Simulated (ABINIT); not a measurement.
# A GW run on TlBr (Pm-3m) in ABINIT, with inputs changed, part 2 of 2

A base run on TlBr (Pm-3m), then changed inputs.

ABINIT 10.8.3; PBE and many-body steps on it, plane waves. Known limits of the many-body steps: not at the basis limit; no spin-orbit coupling; coarse k mesh.

So far. Step 2 (Screening, 4×4×4 mesh, 188 bands, screening to 190.5 eV): Local fields lower ε∞ by 14 %. On a Γ-centred mesh this coarse the value itself is usually too large, while a short band sum pulls it down. Step 3 (Base): The gap on the mesh goes from 1.86 eV to 3.48 eV, a correction of +1.61 eV.

## (6) Fewer bands in the self-energy

Level of this step: G0W0 on PBE, plane waves, norm-conserving pseudopotentials (ABINIT).

Input file run.abi:

```
acell 3*1.0 Angstrom
rprim 
  3.980000000000 0.000000000000 0.000000000000
  0.000000000000 3.980000000000 0.000000000000
  0.000000000000 0.000000000000 3.980000000000
ntypat 2
znucl 81 35
natom 2
typat 1 2
xred 
  0.000000000000 0.000000000000 0.000000000000
  0.500000000000 0.500000000000 0.500000000000
pp_dirpath "pseudos"
pseudos "Tl.upf, Br.upf"
ecut 34
ngkpt 4 4 4
nshiftk 1
shiftk 0 0 0
kptopt 1
chksymbreak 0
istwfk *1
occopt 1
irdwfk 1
optdriver 4
nband 39
gwcalctyp 0
ecutsigx 34
symsigma 1
nkptgw 2
kptgw 
  0.5000000000 0.0000000000 0.0000000000
  0.0000000000 0.0000000000 0.0000000000
bdgw 
  17 22
  17 21
ecuteps 7
irdscr 1
ppmodel 1
indata_prefix "in"
outdata_prefix "out"
tmpdata_prefix "tmp"
```

Run with:

```console
$ OMP_NUM_THREADS=1 mpirun -n 4 abinit run.abi > log
```

The log of the run:

```text
.Version 10.8.3 of ABINIT. v10.8.2 released Aug 2026.

 Symmetries : space group Pm -3 m (#221); Bravais cP (primitive cubic)
[... echo of the input left out ...]
== DATASET  1 ==================================================================
-   mpi_nproc: 4, omp_nthreads: 1 (-1 if OMP is not activated)

--- !DatasetInfo
iteration_state: {dtset: 1, }
dimensions: {natom: 2, nkpt: 10, mband: 39, nsppol: 1, nspinor: 1, nspden: 1, mpw: 4068, }
cutoff_energies: {ecut:  34.0, pawecutdg:  -1.0, }
electrons: {nelect:   3.80000000E+01, charge:   0.00000000E+00, occopt:   1.00000000E+00, tsmear:   1.00000000E-02, }

 SIGMA: Calculation of the GW corrections

 Based on a program developped by R.W. Godby, V. Olevano, G. Onida, and L. Reining.
 Incorporated in ABINIT by V. Olevano, G.-M. Rignanese, and M. Torrent.
.Using double precision arithmetic ; gwpc =  8

[... cell and pseudopotentials left out ...]
--------------------------------------------------------------------------------

 ==== K-mesh for the wavefunctions ====
 Number of points in the irreducible wedge :    10
[... list of points left out ...]
 Together with 48 symmetry operations and time-reversal symmetry
 yields    64 points in the full Brillouin Zone.

 ==== Q-mesh for screening function ====
 Number of points in the irreducible wedge :    10
[... list of points left out ...]
 Together with 48 symmetry operations and time-reversal symmetry
 yields    64 points in the full Brillouin Zone.

 vcoul_init : cutoff-mode = AUXILIARY_FUNCTION
 q-points for optical limit:   1
     1)      0.000010    0.000020    0.000030
 setmesh: FFT mesh size selected  =    40x   40x   40
          total number of points  =        64000

 Number of electrons calculated from density =   38.0000; Expected =   38.0000
[...]
number of omega for Sigma on real axis              0
 max omega for Sigma on real axis  [eV]           0.00
 zcut for avoiding poles [eV]                     0.10

 EPSILON^-1 parameters (SCR file):
 dimension of the eps^-1 matrix on file            389
 dimension of the eps^-1 matrix used               389
 number of plane-waves for wavefunctions          3959
 number of bands                                   188
 number of q-points in IBZ                          10
 number of frequencies                               2
 number of real frequencies                          1
 number of imag frequencies                          1

 matrix elements of self-energy operator (all in [eV])

 Perturbative Calculation

--- !SelfEnergy_ee
iteration_state: {dtset: 1, }
kpoint     : [   0.500,    0.000,    0.000, ]
spin       : 1
KS_gap     :    1.862
QP_gap     :    3.148
Delta_QP_KS:    1.285
data: !SigmaeeData |
     Band     E0 <VxcDFT>   SigX SigC(E0)      Z dSigC/dE  Sig(E)    E-E0       E
       17   3.024 -14.779 -19.802   3.631   0.802  -0.247 -15.896  -1.117   1.907
       18   3.024 -14.779 -19.802   3.631   0.802  -0.247 -15.896  -1.117   1.907
       19   3.826 -14.940 -18.381   2.563   0.815  -0.227 -15.656  -0.716   3.110
[...]
--- !SelfEnergy_ee
iteration_state: {dtset: 1, }
kpoint     : [   0.000,    0.000,    0.000, ]
spin       : 1
KS_gap     :    8.321
QP_gap     :   10.205
Delta_QP_KS:    1.884
data: !SigmaeeData |
     Band     E0 <VxcDFT>   SigX SigC(E0)      Z dSigC/dE  Sig(E)    E-E0       E
[...]
20  10.846  -8.544  -4.214  -3.433   0.834  -0.199  -7.796   0.748  11.593
       21  10.846  -8.544  -4.214  -3.433   0.834  -0.199  -7.796   0.748  11.593

== END DATASET(S) ==============================================================
================================================================================

 -outvars: echo values of variables after computation  --------
           etotal      0.0000000000E+00
            nband          39
             nkpt          10
          spgroup         221
 [... the other variables as echoed above ...]

 Calculation completed.
```

Wall time 12 s (4 MPI ranks of Arm Neoverse V2, shared host); peak memory 0.94 GiB.

Numbers from this step:

| Item | Value |
| --- | --- |
| G0W0 gap on the points computed | 3.148 eV |
| starting gap on the mesh | 1.862 eV |
| k of the valence top | 0.5, 0, 0 |
| k of the conduction bottom | 0.5, 0, 0 |
| Z at the valence top | 0.815 |
| Z at the conduction bottom | 0.838 |
| least direct G0W0 gap on the computed points | 3.148 eV |

## (7) Broadening of the poles

run.abi, as its differences from that of step 6:

```diff
@@ -24,3 +24,3 @@
 optdriver 4
-nband 39
+nband 188
 gwcalctyp 0
@@ -38,2 +38,3 @@
 ppmodel 1
+zcut 0.01 eV
 indata_prefix "in"
```

The log of the run:

```text
.Version 10.8.3 of ABINIT. v10.8.2 released Aug 2026.

 Symmetries : space group Pm -3 m (#221); Bravais cP (primitive cubic)
[... echo of the input left out ...]
== DATASET  1 ==================================================================
-   mpi_nproc: 4, omp_nthreads: 1 (-1 if OMP is not activated)

--- !DatasetInfo
iteration_state: {dtset: 1, }
dimensions: {natom: 2, nkpt: 10, mband: 188, nsppol: 1, nspinor: 1, nspden: 1, mpw: 4068, }
cutoff_energies: {ecut:  34.0, pawecutdg:  -1.0, }
[...]
Band     E0 <VxcDFT>   SigX SigC(E0)      Z dSigC/dE  Sig(E)    E-E0       E
[...]
20  10.846  -8.544  -4.214  -4.076   0.826  -0.210  -8.334   0.210  11.055
       21  10.846  -8.544  -4.214  -4.076   0.826  -0.210  -8.334   0.210  11.055

== END DATASET(S) ==============================================================
================================================================================

 -outvars: echo values of variables after computation  --------
           etotal      0.0000000000E+00
            nband         188
             nkpt          10
          spgroup         221
 [... the other variables as echoed above ...]

 Calculation completed.
```

Run time: 46 s. Hardware: 4 MPI ranks; peak memory 1.7 GiB; 3 min of CPU time.

This step gave:

```yaml
g0w0_gap_on_the_points_computed: 3.475 eV
starting_gap_on_the_mesh: 1.862 eV
k_of_the_valence_top: 0.5, 0, 0
k_of_the_conduction_bottom: 0.5, 0, 0
least_direct_g0w0_gap_on_the_computed_points: 3.475 eV
```

Against G0W0 in ABINIT (4×4×4 mesh, 188 bands, screening to 190.5 eV, Godby-Needs plasmon pole), the gap moves by +0.000 eV.

## (8) More bands than the file holds

run.abi, as its differences from that of step 7:

```diff
@@ -24,3 +24,3 @@
 optdriver 4
-nband 188
+nband 564
 gwcalctyp 0
@@ -38,3 +38,2 @@
 ppmodel 1
-zcut 0.01 eV
 indata_prefix "in"
```

The log of the run:

```text
.Version 10.8.3 of ABINIT. v10.8.2 released Aug 2026.

 Symmetries : space group Pm -3 m (#221); Bravais cP (primitive cubic)
================================================================================
 Values of the parameters that define the memory need of the present run
     intxc =       0    ionmov =       0      iscf =       7    lmnmax =       7
     lnmax =       7     mgfft =      40  mpssoang =       4    mqgrid =    3001
     natom =       2  nloc_mem =       1    nspden =       1   nspinor =       1
    nsppol =       1      nsym =      48    n1xccc =    2501    ntypat =       2
    occopt =       1   xclevel =       2
-    mband =         564        mffmem =           1         mkmem =           3
       mpw =        4068          nfft =       64000          nkpt =          10
================================================================================
  Rough estimation (10% accuracy) of disk space for files :
================================================================================

--------------------------------------------------------------------------------
------------- Echo of variables that govern the present computation ------------
--------------------------------------------------------------------------------
 -outvars: echo values of preprocessed input variables --------
            acell      1.8897261259E+00  1.8897261259E+00  1.8897261259E+00 Bohr

             bdgw          17      22      17      21
      chksymbreak           0
             ecut      3.40000000E+01 Hartree
          ecuteps      7.00000000E+00 Hartree
         ecutsigx      3.40000000E+01 Hartree
          ecutwfn      3.40000000E+01 Hartree
-          fftalg         312
           irdscr           1
           irdwfk           1

[...]
SIGMA: Calculation of the GW corrections

 Based on a program developped by R.W. Godby, V. Olevano, G. Onida, and L. Reining.
 Incorporated in ABINIT by V. Olevano, G.-M. Rignanese, and M. Torrent.
.Using double precision arithmetic ; gwpc =  8

 Real(R)+Recip(G) space primitive vectors, cartesian coordinates (Bohr,Bohr^-1):
 R(1)=  7.5211100  0.0000000  0.0000000  G(1)=  0.1329591  0.0000000  0.0000000
 R(2)=  0.0000000  7.5211100  0.0000000  G(2)=  0.0000000  0.1329591  0.0000000
 R(3)=  0.0000000  0.0000000  7.5211100  G(3)=  0.0000000  0.0000000  0.1329591
 Unit cell volume ucvol=  4.2544735E+02 bohr^3
 Angles (23,13,12)=  9.00000000E+01  9.00000000E+01  9.00000000E+01 degrees

--- Pseudopotential description ------------------------------------------------
- Tl Generated using ONCVPSP code by D. R. Hamann
- 81.00000  21.00000  220201                  znucl, zion, pspdat
12 -101130 3 -1 2026                          pspcod,pspxc,lmax,lloc,mmax
     nproj     2     2     2     1
  pspatm : epsatm=   25.91746799
         --- l  ekb(1:nproj) -->
[...]
3    7.670230
 pspatm: atomic psp has been read  and splines computed

- Br Generated using ONCVPSP code by D. R. Hamann
- 35.00000  17.00000  171031                  znucl, zion, pspdat
12 -101130 2 -1 1098                          pspcod,pspxc,lmax,lloc,mmax
     nproj     2     2     2     0
  pspatm : epsatm=   32.00824270
         --- l  ekb(1:nproj) -->
[...]
1    5.489786    0.992404
             2   -9.090900   -4.055053
 pspatm: atomic psp has been read  and splines computed

   2.20117701E+03                                ecore*ucvol(ha*bohr**3)
--------------------------------------------------------------------------------

--- !ERROR
message: |
    Number of bands stored WFK file is less than required.
    WFK mband: 196, self-energy nband: 564

--- !ERROR
message: |
    Number of bands stored WFK file is less than required.
    WFK mband: 196, self-energy nband: 564

--- from the log ---
Number of bands stored WFK file is less than required.
    WFK mband: 196, self-energy nband: 564
```

Elapsed: 2 s, on 4 MPI ranks; peak memory 0.06 GiB.

The run stopped with an error after 2 s.

The program's words: Number of bands stored WFK file is less than required. WFK mband: 196, self-energy nband: 564

The fault put into this input: more bands than the file holds.

## (9) The runs together

Times are wall times on 4 MPI ranks of Arm Neoverse V2, shared host, good to a factor of about two. A run's time includes the screening step that it read.

```csv
run,mesh,bands,screening cutoff (eV),DFT gap (eV),gap on the mesh (eV),direct (eV),ε∞ used,time
base,4×4×4,188,190.5,1.862,3.475,3.475,6.52,3 min
exchange cutoff,4×4×4,188,190.5,1.862,3.475,3.475,6.52,3.1 min
smaller part of the screening matrix,4×4×4,188,95.2,1.862,3.393,3.393,6.52,2.5 min
fewer bands in the self-energy,4×4×4,39,190.5,1.862,3.148,3.148,6.52,2.5 min
broadening of the poles,4×4×4,188,190.5,1.862,3.475,3.475,6.52,3 min
```

## (10) Summary of results

```
base                                 : 3.475 eV
exchange cutoff                      : 3.475 eV
smaller part of the screening matrix : 3.393 eV
fewer bands in the self-energy       : 3.148 eV
broadening of the poles              : 3.475 eV
known limits                         : not at the basis limit; no spin-orbit coupling; coarse k mesh
```

In words: Exchange cutoff: no change against base (keys changed: ecutsigx). Smaller part of the screening matrix: −0.082 eV against base (keys changed: ecuteps). Fewer bands in the self-energy: −0.327 eV against base (keys changed: nband). Broadening of the poles: no change against base (keys changed: zcut). Bands and cutoff are finite, so the gap is not at the basis limit. The miss can reach some tenths of an eV and take either sign; the mesh is an error of its own. In the G0W0 runs levels were corrected at 2 k points alone, so a gap called «on the mesh» is the least over those, and an edge elsewhere would be missed. The 4×4×4 mesh is coarse for this cell, which bears on the long-range parts of exchange and screening. Where an edge is built on 6p states of lead, bismuth or thallium, scalar-relativistic gaps usually stand too wide, by a few tenths to over one eV. The many-body steps are scalar-relativistic: spin-orbit coupling is not in them.

[Paths, hosts, dates, memory and timing lines, banners, echoed tables and standing remarks are left out of the program output.]

[Logs are printed without paths, hosts, clocks, repeated set-up lines and the standing remarks that a program may print on its own settings, such as how far it seeks lower states.]

[Runs of the session that timed out or met a known fault of the program may be left out.]

[Hosts, paths, dates, database ids (printed as entryN), source tags and the programs' standing remarks are cut or masked in the printed files.]

[G0W0 gaps are taken among the corrected bands and points alone; a level outside them can change the order at an edge.]

[Where the unnamed code stands beside ABINIT at settings called matched, ABINIT's density can come from a denser mesh and the files from another edition; pairs whose starting gaps differed by over 0.03 eV were left out, so agreement reads better than it is.]
